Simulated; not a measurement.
# Kohn anomalies in LaCu2 (P6/mmm)

Wanted: frequencies of LaCu2 (P6/mmm) solved wavevector by wavevector at several smearings. The first relaxation steps of the session are not shown, so no cell shown is the starting entry, unless a step says so.

Method: DFT PBEsol, scalar-relativistic, plane waves, PAW; PAW set soft_1.

Report form: the programs' logs are mostly left out.

## 1. The cell after earlier relaxation steps

It takes space group P6/mmm (No. 191, hexagonal). Conventional cell: a = 4.253 Å, b = 4.253 Å, c = 3.802 Å, α = 90.00°, β = 90.00°, γ = 120.00°. Nearest to La lie 12 Cu at 3.11 Å. Cu has 3 Cu at 2.46 Å and 6 La at 3.11 Å nearest. Farther neighbours are not listed.

Structure file:

```cif
data_structure
_symmetry_space_group_name_H-M 'P6/mmm'
_symmetry_Int_Tables_number 191
_cell_length_a 4.2528
_cell_length_b 4.2528
_cell_length_c 3.8025
_cell_angle_alpha 90.000
_cell_angle_beta 90.000
_cell_angle_gamma 120.000
_cell_volume 59.56
loop_
_atom_site_label
_atom_site_type_symbol
_atom_site_symmetry_multiplicity
_atom_site_Wyckoff_symbol
_atom_site_fract_x
_atom_site_fract_y
_atom_site_fract_z
_atom_site_occupancy
La1 La 1 a 0.00000 0.00000 0.00000 1
Cu1 Cu 2 d 0.33333 0.66667 0.50000 1
```

## 2. Tight relaxation

Phonons are second derivatives about the minimum, so the remaining forces must be small: the thresholds are tightened. Earlier relaxation steps are not shown.

input.yaml reads:

```yaml
crystal:
  lattice:
    - [4.2528359104, 0.0, 0.0]
    - [-2.1264179552, 3.6830639366, 0.0]
    - [0.0, 0.0, 3.8024588643]
  atoms:
    - { symbol: La, position: [0.0, 0.0, 0.0] }
    - { symbol: Cu, position: [0.3333333333, 0.6666666667, 0.5] }
    - { symbol: Cu, position: [0.6666666667, 0.3333333333, 0.5] }
kpoints:
  mp_grid: { grid: [9, 9, 8] }
hamiltonian:
  xc: pbesol
  pseudopotentials: { kind: paw, paw: { folder: soft_1 }, xc_functional: pbe }
scf:
  occupations: { method: methfessel_paxton, width: 0.2 }
output:
  forces: true
  stress: true
  eigenvalues: true
relax:
  adjacent_minimum: "off"
  f_tol: 0.001
  max_steps: 60
  cell: { stress_tol: 0.01 }
```

Run with:

```sh
$ dft run input.yaml --threads 4 --pin off --max-ram 12288MiB --backend cpu --events-out ev --progress --plain --runs-dir out
```

Wall time 9.3 s (4 threads of Arm Neoverse V2, shared host); peak memory 0.46 GiB.

Relaxation path:

```tsv
step	energy less that of the first step (eV)	largest force component (eV/Å)	pressure (GPa)	volume (Å³)
1	0.0000	0.0000	-0.03	59.56
2	0.0000	0.0000	0.03	59.50
3	0.0000	0.0000	-0.01	59.52
4	0.0000	0.0000	0.00	59.51
5	0.0000	0.0000	0.00	59.51
```

The log counts 1 steps on a newly chosen plane-wave basis, not all of them marked here; energy and pressure can jump at such steps.

```tsv
conventional cell, symmetrised	before	after	change
a (Å)	4.253	4.255	+0.1 %
b (Å)	4.253	4.255	+0.1 %
c (Å)	3.802	3.795	-0.2 %
volume (Å³/atom)	19.85	19.84	-0.1 %
```

The relaxed structure:

```xyz
3
Lattice="4.2552 0.0000 0.0000 -2.1276 3.6851 0.0000 0.0000 0.0000 3.7950" Properties=species:S:1:pos:R:3 pbc="T T T"
La    0.0000    0.0000    0.0000
Cu    0.0000    2.4568    1.8975
Cu    2.1276    1.2284    1.8975
```

Numbers from this step:

| Item | Value |
| --- | --- |
| pressure | 2.07e-4 GPa |
| volume per atom | 19.84 Å³/atom |
| metallic on mesh | yes |
| gap on the k-mesh | 0 eV |

The largest force is now zero by symmetry and the largest stress component 5.6e-4 GPa, small enough for phonons.

## 3. Phonons along a line: Fermi–Dirac smearing of 0.1 eV

The smearing blurs the Fermi surface that screens the phonons; a Fermi–Dirac width is an electronic temperature.

input.yaml reads:

```yaml
crystal:
  lattice:
    - [4.2552182193, 0.0, 0.0]
    - [-2.1276091096, 3.6851270766, 0.0]
    - [0.0, 0.0, 3.795021889]
  atoms:
    - { symbol: La, position: [0.0, 0.0, 0.0] }
    - { symbol: Cu, position: [0.3333333333, 0.6666666667, 0.5] }
    - { symbol: Cu, position: [0.6666666667, 0.3333333333, 0.5] }
kpoints:
  mp_grid: { grid: [12, 12, 12] }
hamiltonian:
  xc: pbesol
  pseudopotentials: { kind: paw, paw: { folder: soft_1 }, xc_functional: pbe }
scf:
  occupations: { method: fermi_dirac, width: 0.1 }
output:
  eigenvalues: true
phonons:
  method: dfpt
  qpoints:
    - [0, 0, 0]
    - [0.083333333, 0.0, 0.0]
    - [0.166666667, 0.0, 0.0]
    - [0.25, 0.0, 0.0]
    - [0.333333333, 0.0, 0.0]
    - [0.416666667, 0.0, 0.0]
    - [0.5, 0.0, 0.0]
```

It took 17 min on 4 threads; peak memory 4.6 GiB; 67 min of CPU time.

Each wavevector solved by linear response. Frequency against |q| along the line; 7 of 9 lines:

```tsv
|q| along the line (Å⁻¹)	mode 1 (cm⁻¹)	mode 2 (cm⁻¹)	mode 3 (cm⁻¹)	mode 4 (cm⁻¹)	mode 5 (cm⁻¹)	mode 6 (cm⁻¹)	mode 7 (cm⁻¹)
0.000	0	0	0	120	124	124	131
0.142	11.0	13.0	29.8	120	123	123	130
0.284	22.9	25.7	58.3	118	119	122	128
0.426	36.9	38.9	83.3	114	116	121	125
0.568	52.1	52.8	98.9	106	112	121	128
0.710	65.7	66.4	97.3	104	107	119	138
0.853	72.0	74.8	90.1	103	105	119	143
```

## 4. Phonons along a line: Fermi–Dirac smearing of 0.25 eV

Changes to input.yaml since step 3:

```diff
@@ -15,3 +15,3 @@
 scf:
-  occupations: { method: fermi_dirac, width: 0.1 }
+  occupations: { method: fermi_dirac, width: 0.25 }
 output:
```

Wider smearing eases the sum over k-points of a metal but moves the result away from its zero-temperature value.

It took 21 min on 4 threads; peak memory 5.1 GiB; 83 min of CPU time.

Each wavevector solved by linear response. Frequency against |q| along the line; 7 of 9 lines:

```tsv
|q| along the line (Å⁻¹)	mode 1 (cm⁻¹)	mode 2 (cm⁻¹)	mode 3 (cm⁻¹)	mode 4 (cm⁻¹)	mode 5 (cm⁻¹)	mode 6 (cm⁻¹)	mode 7 (cm⁻¹)
0.000	0	0	0	118	123	123	130
0.142	12	12.7	30.1	118	122	122	129
0.284	24.8	25.8	58.9	117	118	121	127
0.426	38.8	39.6	83.9	113	115	121	123
0.568	53.3	53.7	99.0	106	112	120	127
0.710	66.4	67.2	96.4	103	106	117	138
0.853	72.7	75.8	89.4	102	104	117	143
```

Against step 3 (now smearing width 0.25 eV), the free energy moves by -57.4 meV an atom.

## 5. The lowest branch at each setting

The lowest frequency by |q| along the line:

```tsv
|q| along the line (Å⁻¹)	fermi dirac 0.1 eV, k 12x12x12 (cm⁻¹)	fermi dirac 0.25 eV, k 12x12x12 (cm⁻¹)
0.000	0	0
0.142	11.0	12
0.284	22.9	24.8
0.426	36.9	38.8
0.568	52.1	53.3
0.710	65.7	66.4
0.853	72.0	72.7
```

## 6. What came out

```
phonon run of the rows without a label of their own         : PBEsol, k 12×12×12
lowest branch at the last solved point, Fermi–Dirac 0.1 eV  : 72.0 cm⁻¹ at |q| = 0.853 Å⁻¹
lowest branch at the last solved point, Fermi–Dirac 0.25 eV : 72.7 cm⁻¹ at |q| = 0.853 Å⁻¹
```

No branch softens by more than 4 % of the top frequency as the smearing narrows, so no anomaly that hangs on the smearing shows at these points. The line holds 7 wavevectors, so a narrow dip between them would be missed. Between Fermi–Dirac 0.25 eV and Fermi–Dirac 0.1 eV the largest change, with modes counted by rank of frequency, is in mode 5 at |q| = 0.853 Å⁻¹, from 104 to 105 cm⁻¹; the branches hardly feel the smearing. Where branches cross, a count by rank can hide a softening. At the narrowest width the k mesh may not resolve the Fermi surface, so part of the change can be mesh noise. The PAW files were made for PBE; under other functionals the run regenerates their frozen core.

[Logs are printed without paths, hosts, clocks, repeated set-up lines and the standing remarks that a program may print on its own settings, such as how far it seeks lower states.]

[Hosts, paths, dates, database ids (printed as entryN), source tags and the programs' standing remarks are cut or masked in the printed files.]
